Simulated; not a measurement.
# The energy per atom of Li5In4 (P-3m1)

Aim: the relaxed structure and energy per atom of Li5In4 (P-3m1), a reference for formation energies.

Main program and level: unnamed code; plane-wave PAW DFT, r2SCAN; relaxation of a reference phase for chemical potentials; PAW set soft_1.

## Step 1: Set-up

It takes space group P-3m1 (No. 164, trigonal). The conventional cell has a = 4.746 Å, b = 4.746 Å, c = 8.843 Å, α = 90.00°, β = 90.00°, γ = 120.00°. Nearest to Li lie 4 In at 2.84 to 2.89 Å and 4 Li at 2.94 Å. Li has 8 In at 2.94 to 3.29 Å and 6 Li at 2.94 Å nearest. Li has 4 Li at 2.86 to 2.94 Å and 4 In at 2.94 to 3.01 Å nearest. Nearest to In lie 4 Li at 2.94 Å and 4 In at 2.96 to 2.97 Å. Nearest to In lie 8 Li at 2.84 to 3.29 Å and 3 In at 2.96 Å. Farther neighbours are not listed.

## Step 2: Reference phase

Cell and atoms are relaxed together, until forces and stress fall under their thresholds.

r2scan/input.yaml

```yaml
crystal:
  lattice:
    - [4.746289, 0.0, 0.0]
    - [-2.3731445, 4.1104069, 0.0]
    - [0.0, 0.0, 8.8431668]
  atoms:
    - { symbol: Li, position: [0.66666667, 0.33333333, 0.37880431] }
    - { symbol: Li, position: [0.33333333, 0.66666667, 0.62119569] }
    - { symbol: Li, position: [0.0, 0.0, 0.5] }
    - { symbol: Li, position: [0.66666667, 0.33333333, 0.0465365] }
    - { symbol: Li, position: [0.33333333, 0.66666667, 0.9534635] }
    - { symbol: In, position: [0.0, 0.0, 0.83233572] }
    - { symbol: In, position: [0.0, 0.0, 0.16766428] }
    - { symbol: In, position: [0.66666667, 0.33333333, 0.70608768] }
    - { symbol: In, position: [0.33333333, 0.66666667, 0.29391232] }
basis:
  ecutwfc: 500
  xc_grid: 2
hamiltonian:
  xc: r2scan
  pseudopotentials: { kind: paw, paw: { folder: soft_1 } }
kpoints:
  mp_grid: { grid: [9, 9, 5] }
scf:
  occupations: { method: fermi_dirac, width: 0.05 }
  max_iter: 150
output:
  forces: true
  stress: true
relax:
  f_tol: 0.01
  max_steps: 60
  cell: {}
checkpoint:
  write: "../r2scan.run"
  compress: false
  write_wavefunctions: false
  write_every: 100000
```

The run is started by

```sh
dft run input.yaml --threads 4 --pin off --max-ram 6594MiB --backend cpu --events-out ev --progress --plain --runs-dir out
```

Numbers of over 12 decimals in the logs are rounded to 6 here.

The log of the run:

```text
[... repeated set-up lines and file paths are left out, and long positions are rounded to six places ...]
Engine: dft, x86_64-unknown-linux-gnu
Pseudopotentials: kind: paw
Pseudopotential: Li, paw, valence charge 3, recommended cutoff 500 eV (meta_gga), soft_1/Li.paw
Pseudopotential: In, paw, valence charge 13, recommended cutoff 500 eV (meta_gga), soft_1/In.paw
Functional definition: r2SCAN
  parameter k0 = 0.174
  parameter k1 = 0.065
  parameter a1 = 4.9479
  exchange = r2scan_x(k0 = k0, k1 = k1, a1 = a1)
  correlation = r2scan_c
Crystal: 9 atoms, lattice volume = 172.523 Å³
Basis set: ecut = 500 eV, 4371 PW (Γ), exchange–correlation on 72×72×144 points (8 copies of the dense FFT grid, shifted against one another)
Bands: 43, of which v1, the nominal top of the filled ones, is band 34 counted from 1 (33 counted from 0)
Symmetry: 12 space group operations
Space group: P-3m1 (ITA 164), of the structure as read, at distance tolerance 5.6e-5 Å
k-points: 50 of 405
Non-local potential: Li, projectors of the file, l = 0: 3, l = 1: 2, l = 2: 1
Non-local potential: In, projectors of the file, l = 0: 2, l = 1: 2, l = 2: 2, l = 3: 1
PAW form: soft (Blöchl's): semilocal exchange-correlation on the pseudo side does not see the compensation charge
PAW frozen core: In, regenerated for the run's functional (the file was generated under x = pbe(κ = 0.804, μ = 0.219515), c = pbe(β = 0.066725))
PAW one-centre angular grid: Li, 302 points (default); XC on 295 of its mesh's 2161 points in the sphere
PAW one-centre angular grid: In, 590 points (default); XC on 160 Gauss nodes
Initial density: superposition of atomic densities (chi_scale 0.1, normalization cell, long waves kept (reshape's long-wave potential 0.11 eV rms))
Initial wavefunctions: pseudopotential atomic-orbital guess
Functional: x = r2scan, c = r2scan; τ floored in thin density (d = 2e-4 eV/Å³)
SCF iter   1: F=—  HF=-23476.793344 eV  |F-HF|=—  |Δ(HF+E_count)|=         —  Δρ=2.73e-2  dr2=3.23e0  dr2_τ=2.42e-2  ethr=3.10e-3  ⟨swp⟩=8.5  Hψ=10804  notcnv=0  defer=6
preconditioner: auto → Kerker (q_TF=auto, 2.330 Å⁻¹)  [metal: Δε(μ)=0.005 eV  Ē_g=14.107 eV  σ=0.050 eV  W_gap=0.02  n_scr=36 (ndim 8)  ℏωp=21.3 eV  f_vac=0.000  D(μ)=1.45/eV (n_scr^D=2)]
SCF iter   2: F=—  HF=-23476.638882 eV  |F-HF|=—  |Δ(HF+E_count)|=   1.54e-1  Δρ=1.76e-2  dr2=1.28e0  dr2_τ=6.32e-3  ethr=3.10e-3  ⟨swp⟩=3.0  Hψ=4280  notcnv=0  defer=121
SCF iter   3: F=—  HF=-23476.578627 eV  |F-HF|=—  |Δ(HF+E_count)|=   6.03e-2  Δρ=3.48e-3  dr2=1.14e-1  dr2_τ=9.06e-4  ethr=1.91e-3  ⟨swp⟩=3.0  Hψ=2849  notcnv=0  defer=121
SCF iter   4: F=—  HF=-23476.571822 eV  |F-HF|=—  |Δ(HF+E_count)|=   6.80e-3  Δρ=1.13e-3  dr2=1.14e-2  dr2_τ=3.00e-5  ethr=1.71e-4  ⟨swp⟩=2.8  Hψ=2820  notcnv=0  defer=123
SCF iter   5: F=—  HF=-23476.572024 eV  |F-HF|=—  |Δ(HF+E_count)|=   2.02e-4  Δρ=3.85e-4  dr2=9.49e-4  dr2_τ=3.74e-6  ethr=1.71e-5  ⟨swp⟩=2.0  Hψ=2508  notcnv=0  defer=123
SCF iter   6: F=—  HF=-23476.571985 eV  |F-HF|=—  |Δ(HF+E_count)|=   3.89e-5  Δρ=1.13e-4  dr2=4.41e-5  dr2_τ=6.94e-7  ethr=1.42e-6  ⟨swp⟩=2.0  Hψ=2403  notcnv=0  defer=123
SCF iter   7: F=—  HF=-23476.571996 eV  |F-HF|=—  |Δ(HF+E_count)|=   1.10e-5  Δρ=4.40e-5  dr2=5.24e-6  dr2_τ=4.30e-8  ethr=6.58e-8  ⟨swp⟩=2.0  Hψ=3480  notcnv=0  defer=123
SCF iter   8: F=—  HF=-23476.571998 eV  |F-HF|=—  |Δ(HF+E_count)|=   2.13e-6  Δρ=1.62e-5  dr2=8.33e-7  dr2_τ=1.25e-8  ethr=7.83e-9  ⟨swp⟩=2.0  Hψ=3444  notcnv=0  defer=123
SCF iter   9: F=—  HF=-23476.571999 eV  |F-HF|=—  |Δ(HF+E_count)|=   1.89e-7  Δρ=6.04e-6  dr2=1.57e-7  dr2_τ=5.99e-10  ethr=1.24e-9  ⟨swp⟩=2.0  Hψ=2944  notcnv=0  defer=123
SCF iter  10: F=-23476.571999 eV  HF=-23476.571999 eV  |F-HF|=9.31e-10  |Δ(HF+E_count)|=   7.78e-9  Δρ=2.16e-6  dr2=1.59e-8  dr2_τ=4.21e-10  ethr=1.49e-10  ⟨swp⟩=4.0  Hψ=6057  notcnv=0
SCF 1 converged in 10 iterations: F = -23476.571999 eV  dr2 = 1.59e-8
  greatest PAW one-centre occupation: 0.999 electrons in one spin orbital (limit 2), on the Li atom at site 4 (counted from 0), in its partial waves of l = 0
relax step   1: F+E_penalty+E_count = -23476.57199861 eV  Δ(F+E_penalty+E_count) = +0.000e0 eV  max|allowed force component| = 3.669e-2 eV/Å  Δτ_max = 0.0000 Å  P = +0.223 GPa  Ω = 172.523 Å³  (10 SCF iters, dr2 threshold 1.00e-7 eV, accepted)
[... the SCF cycles and remarks between the steps are left out from here to the last step ...]
relax step   2: F+E_penalty+E_count = -23476.57236317 eV  Δ(F+E_penalty+E_count) = -3.646e-4 eV  max|allowed force component| = 5.049e-2 eV/Å  Δτ_max = 0.0287 Å  P = -0.091 GPa  Ω = 174.212 Å³  energy of the carried Pulay correction = -4.945e-5 eV  (7 SCF iters, dr2 threshold 2.67e-7 eV, accepted)
relax step   3: F+E_penalty+E_count = -23476.57367602 eV  Δ(F+E_penalty+E_count) = -1.313e-3 eV  max|allowed force component| = 2.677e-3 eV/Å  Δτ_max = 0.0139 Å  P = -0.012 GPa  Ω = 173.714 Å³  energy of the carried Pulay correction = -3.493e-5 eV  (7 SCF iters, dr2 threshold 1.59e-7 eV, accepted)
Initial wavefunctions: pseudopotential atomic-orbital guess (no wavefunctions were taken with the density)
iter 1 solved again at ethr=2.61e-7 eV; its pass at ethr=3.10e-3 eV (dr2=1.75e-4 eV) is discarded
SCF iter   1: F=—  HF=-23476.571251 eV  |F-HF|=—  |Δ(HF+E_count)|=         —  Δρ=2.40e-4  dr2=2.04e-6  dr2_τ=1.01e-8  ethr=2.61e-7  ⟨swp⟩=2.6  Hψ=15259  notcnv=0
SCF iter   2: F=—  HF=-23476.573055 eV  |F-HF|=—  |Δ(HF+E_count)|=   1.80e-3  Δρ=1.21e-4  dr2=4.73e-7  dr2_τ=4.12e-6  ethr=3.05e-9  ⟨swp⟩=2.0  Hψ=3830  notcnv=0
SCF iter   3: F=—  HF=-23476.573707 eV  |F-HF|=—  |Δ(HF+E_count)|=   6.52e-4  Δρ=1.02e-5  dr2=1.58e-8  dr2_τ=2.80e-8  ethr=7.07e-10  ⟨swp⟩=2.0  Hψ=3830  notcnv=0
SCF iter   4: F=—  HF=-23476.573711 eV  |F-HF|=—  |Δ(HF+E_count)|=   4.51e-6  Δρ=1.15e-6  dr2=5.50e-9  dr2_τ=4.36e-11  ethr=2.36e-11  ⟨swp⟩=2.0  Hψ=3830  notcnv=0
SCF iter   5: F=—  HF=-23476.573711 eV  |F-HF|=—  |Δ(HF+E_count)|=   6.50e-9  Δρ=5.17e-7  dr2=1.58e-9  dr2_τ=6.06e-12  ethr=8.22e-12  ⟨swp⟩=2.0  Hψ=2573  notcnv=0
SCF iter   6: F=—  HF=-23476.573711 eV  |F-HF|=—  |Δ(HF+E_count)|=  6.33e-10  Δρ=2.17e-7  dr2=2.54e-10  dr2_τ=1.08e-12  ethr=2.35e-12  ⟨swp⟩=2.0  Hψ=2572  notcnv=0
SCF iter   7: F=-23476.573711 eV  HF=-23476.573711 eV  |F-HF|=2.18e-11  |Δ(HF+E_count)|=  1.67e-10  Δρ=5.22e-8  dr2=9.89e-12  dr2_τ=1.79e-13  ethr=1.00e-12  ⟨swp⟩=4.4  Hψ=6141  notcnv=0
SCF 4 converged in 7 iterations: F = -23476.573711 eV  dr2 = 9.89e-12
relax step   4: F+E_penalty+E_count = -23476.57371139 eV  Δ(F+E_penalty+E_count) = -3.537e-5 eV  max|allowed force component| = 2.651e-3 eV/Å  Δτ_max = 0.0000 Å  P = -0.012 GPa  Ω = 173.714 Å³  stress off target by 1.67e-2 GPa  SCF on the basis re-selected at this cell (its energy is not comparable with the rows above)  (7 SCF iters)
basis re-selected at this cell: Δ(F+E_penalty+E_count) = -3.537e-5 eV, ΔP = +0.000 GPa vs the last step (what re-selecting the basis moved, of the pressure what is left beyond the Pulay correction that the steps carried, after the strain that the cell walked [...]
SCF converged after 7 iterations
Free energy (F): -23476.573711 eV
Harris-Foulkes:  -23476.573711 eV  (|F-HF|=2.18e-11)
Internal energy: -23476.561312 eV  (E = F + TS)
E sigma→0 (E₀):  -23476.567512 eV
Entropy (-TS):   -0.012400 eV (-1.378 meV/atom)
Fermi energy:    7.359303 eV
--- Per-component energies (eV) ---
  E_band       = -659.680430
  E_kinetic    = 956.388684
  E_local      = -5517.336134  (includes V_loc(G=0)·N_el)
  E_nonlocal   = 1206.503148
  E_hartree    = 2178.800389
  E_xc         = -571.368269
  E_vxc        = -444.466345  (∫ρ·V_xc dr)
  E_paw        = -17063.038415  (= ΣΔE_a)
  E_vpaw       = -1249.592891  (= ΣTr[D̂ρ^β])
  E_aug_tail   = 0.000308  (compensation charges beyond the density's cutoff)
  E_vtau       = 31.222023  (kinetic-family band-sum trace: ∫τ·v_τ [+ j·A + Jᵃ·Aᵃ] dr)
  E_ewald      = -4670.373222
  E_core_change = 3.862198  (= ΣΔE_core)
  E_smearing   = -0.012400  (= −TS)
  E_closure    = 0.000000  (closes the sum)
  Σ components = -23476.573711   (vs F -23476.573711, Δ=0.00e0)
--- Forces (eV/Å), atoms counted from 1 ---
  atom   1  Li    -0.00000000     0.00000000     0.00059234
  atom   2  Li     0.00000000    -0.00000000    -0.00059234
  atom   3  Li     0.00000000     0.00000000     0.00000000
  atom   4  Li    -0.00000000     0.00000000     0.00265073
  atom   5  Li     0.00000000    -0.00000000    -0.00265073
  atom   6  In     0.00000000    -0.00000000     0.00232220
  atom   7  In    -0.00000000    -0.00000000    -0.00232220
  atom   8  In    -0.00000000     0.00000000     0.00139303
  atom   9  In    -0.00000000     0.00000000    -0.00139303
  max |Σ_I F_I| component: 4.39e-17 eV/Å
--- Stress (GPa, compression-positive) ---
       -0.016746      -0.000000       0.000000
       -0.000000      -0.016746       0.000000
        0.000000       0.000000      -0.001417
  P = ⅓ Tr σ = -0.0116 GPa (-0.116 kbar)
--- Relaxed structure (3 steps of the walk, 3 accepted, 1 SCFs on fresh bases) ---
  F+E_penalty+E_count = -23476.57371139 eV   max|allowed force component| = 2.651e-3 eV/Å   (the final SCF, on the basis selected at the relaxed cell)
  cell:  # Å, volume = 173.7144 Å³
    - [4.761487, 0, 1.2965772257583175e-18]
    - [-2.380743, 4.123568, -6.482886128791586e-19]
    - [2.4157502005295388e-18, 0, 8.847490]
  atoms:
    - { symbol: Li, position: [0.666667, 0.333333, 0.379802] }
    - { symbol: Li, position: [0.333333, 0.666667, 0.620198] }
    - { symbol: Li, position: [0.0, 0, 0.5] }
    - { symbol: Li, position: [0.666667, 0.333333, 0.047403] }
    - { symbol: Li, position: [0.333333, 0.666667, 0.952597] }
    - { symbol: In, position: [0, 0, 0.832408] }
    - { symbol: In, position: [0, 0, 0.167592] }
    - { symbol: In, position: [0.666667, 0.333333, 0.707755] }
    - { symbol: In, position: [0.333333, 0.666667, 0.292245] }
```

The job ended after 25 s (4 threads of Intel Xeon Platinum 8488C (Sapphire Rapids), shared host; peak memory 0.93 GiB; 94 s of CPU time).

The steps of the relaxation:

| step | energy less that of the first step (eV) | largest force component (eV/Å) | pressure (GPa) | volume (Å³) |
| --- | --- | --- | --- | --- |
| 1 | 0.0000 | 0.0367 | 0.22 | 172.52 |
| 2 | -0.0004 | 0.0505 | -0.09 | 174.21 |
| 3 | -0.0017 | 0.0027 | -0.01 | 173.71 |
| 4* | -0.0017 | 0.0027 | -0.01 | 173.71 |

Relaxation steps marked * repeat the geometry before them on a plane-wave basis chosen anew for their cell, so energy and pressure can jump there.

The run keeps the 12 symmetry operations that it works with, so distortions that break them were not tested.

| conventional cell, symmetrised | before | after | change |
| --- | --- | --- | --- |
| a (Å) | 4.746 | 4.761 | +0.3 % |
| b (Å) | 4.746 | 4.761 | +0.3 % |
| c (Å) | 8.843 | 8.847 | +0.0 % |
| volume (Å³/atom) | 19.17 | 19.30 | +0.7 % |

The atoms that moved most (Å, as changes of fractional coordinates times the final cell):

| atom | dx | dy | dz | length |
| --- | --- | --- | --- | --- |
| In8 | 0.000 | 0.000 | 0.015 | 0.015 |
| In9 | 0.000 | 0.000 | -0.015 | 0.015 |
| Li2 | 0.000 | 0.000 | -0.009 | 0.009 |
| Li1 | 0.000 | 0.000 | 0.009 | 0.009 |
| Li4 | 0.000 | 0.000 | 0.008 | 0.008 |
| Li5 | 0.000 | 0.000 | -0.008 | 0.008 |

The relaxed structure:

```xyz
9
Lattice="4.7615 0.0000 0.0000 -2.3807 4.1236 0.0000 0.0000 0.0000 8.8475" Properties=species:S:1:pos:R:3 pbc="T T T"
Li    2.3807    1.3745    3.3603
Li    0.0000    2.7490    5.4872
Li    0.0000    0.0000    4.4237
Li    2.3807    1.3745    0.4194
Li    0.0000    2.7490    8.4281
In    0.0000    0.0000    7.3647
In    0.0000    0.0000    1.4828
In    2.3807    1.3745    6.2619
In    0.0000    2.7490    2.5856
```

This step gave:

| Property | Result |
| --- | --- |
| energy per atom on the program's zero | -2608.5075 eV |

The cell grew by 0.7 % in volume. From the first step to the last the energy fell by 0.002 eV, across changes of basis, and the largest move was 0.015 Å (In8 and 1 other atom alike).

## Step 3: What came out

```yaml
formation_energy_from_li_bcc_and_in_body_centred_tetragonal: -0.375 eV/atom
volume_per_atom_start_and_end: 19.17 and 19.30 Å³
cell_vectors_at_the_end_lengths: 4.761, 4.761, 8.847 Å
```

In words: The cell grew by 0.7 % in volume. From the first step to the last the energy fell by 0.002 eV, across changes of basis, and the largest move was 0.015 Å (In8 and 1 other atom alike). The energy per atom is on the program's own zero and has a meaning only in differences between runs alike.

[Logs are printed without paths, hosts, clocks, repeated set-up lines and the standing remarks that a program may print on its own settings, such as how far it seeks lower states.]

[Elemental Th, Pa, Ac and Ra were run at their measured lattice, without relaxation.]

[Hosts, paths, dates, database ids (printed as entryN), source tags and the programs' standing remarks are cut or masked in the printed files.]
